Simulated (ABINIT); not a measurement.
KMgH3 (Pm-3m), treated twice.

```
K Mg H
1.0
     4.02500    0.00000    0.00000
     0.00000    4.02500    0.00000
     0.00000    0.00000    4.02500
K Mg H
1 1 3
Cartesian
  0.0000 0.0000 0.0000
  2.0125 2.0125 2.0125
  0.0000 2.0125 2.0125
  2.0125 0.0000 2.0125
  2.0125 2.0125 0.0000
```

The cell and positions come from the Crystallography Open Database and are kept as given unless a step says otherwise.

The first (ABINIT, G0W0 on LDA, norm-conserving files, 2×2×2 mesh, 54 bands, screening to 106.1 eV, Godby-Needs plasmon pole) moved the gap on the mesh from 2.05 eV to 4.17 eV.

Question: What gap does the second give (ABINIT, evGW0 on LDA, norm-conserving files, 2×2×2 mesh, 54 bands, screening to 106.1 eV, Godby-Needs plasmon pole, carried to self-consistency)?

4.50 eV, that is +0.33 eV from the first. Updating the levels in G widens the gap a little.

The 2×2×2 mesh is coarse for this cell, which bears on the long-range parts of exchange and screening.

This is the ideal cubic cell; many perovskites, halides above all, are cubic only on average, and local tilts or off-centring can widen the gap.

Measured cost of this study's runs, whether or not they are used above (ABINIT, LDA, KMgH3, 5 atoms, cutoff 38 Ha), all on 4 MPI ranks of Arm Neoverse V1, shared host:

| run | k-mesh | bands | screening cutoff | frequencies | runs | wall time |
| --- | --- | --- | --- | --- | --- | --- |
| SCF | 6×6×6 | – | – | – | 1 | 18 s |
| states at fixed density | 2×2×2 | 58 | – | – | 1 | 9 s |
| screening | 2×2×2 | 54 | 3.9 Ha | plasmon pole | 1 | 4.5 s |
| G0W0 self-energy | 2×2×2 | 54 | 3.9 Ha | plasmon pole | 1 | 5 s |
| evGW0 self-energy, one cycle | 2×2×2 | 54 | 3.9 Ha | plasmon pole | 4 | 9.1 s each |

Each time is that of one step. Some steps read the files of earlier runs, which need not all be listed here.

[Paths, hosts, dates, memory and timing lines, banners, echoed tables and standing remarks are left out of the program output.]

[Logs are printed without paths, hosts, clocks, repeated set-up lines and the standing remarks that a program may print on its own settings, such as how far it seeks lower states.]

[Runs of the session that timed out or met a known fault of the program may be left out.]

[Hosts, paths, dates, database ids (printed as entryN), source tags and the programs' standing remarks are cut or masked in the printed files.]

[G0W0 gaps are taken among the corrected bands and points alone; a level outside them can change the order at an edge.]

[Where the unnamed code stands beside ABINIT at settings called matched, ABINIT's density can come from a denser mesh and the files from another edition; pairs whose starting gaps differed by over 0.03 eV were left out, so agreement reads better than it is.]
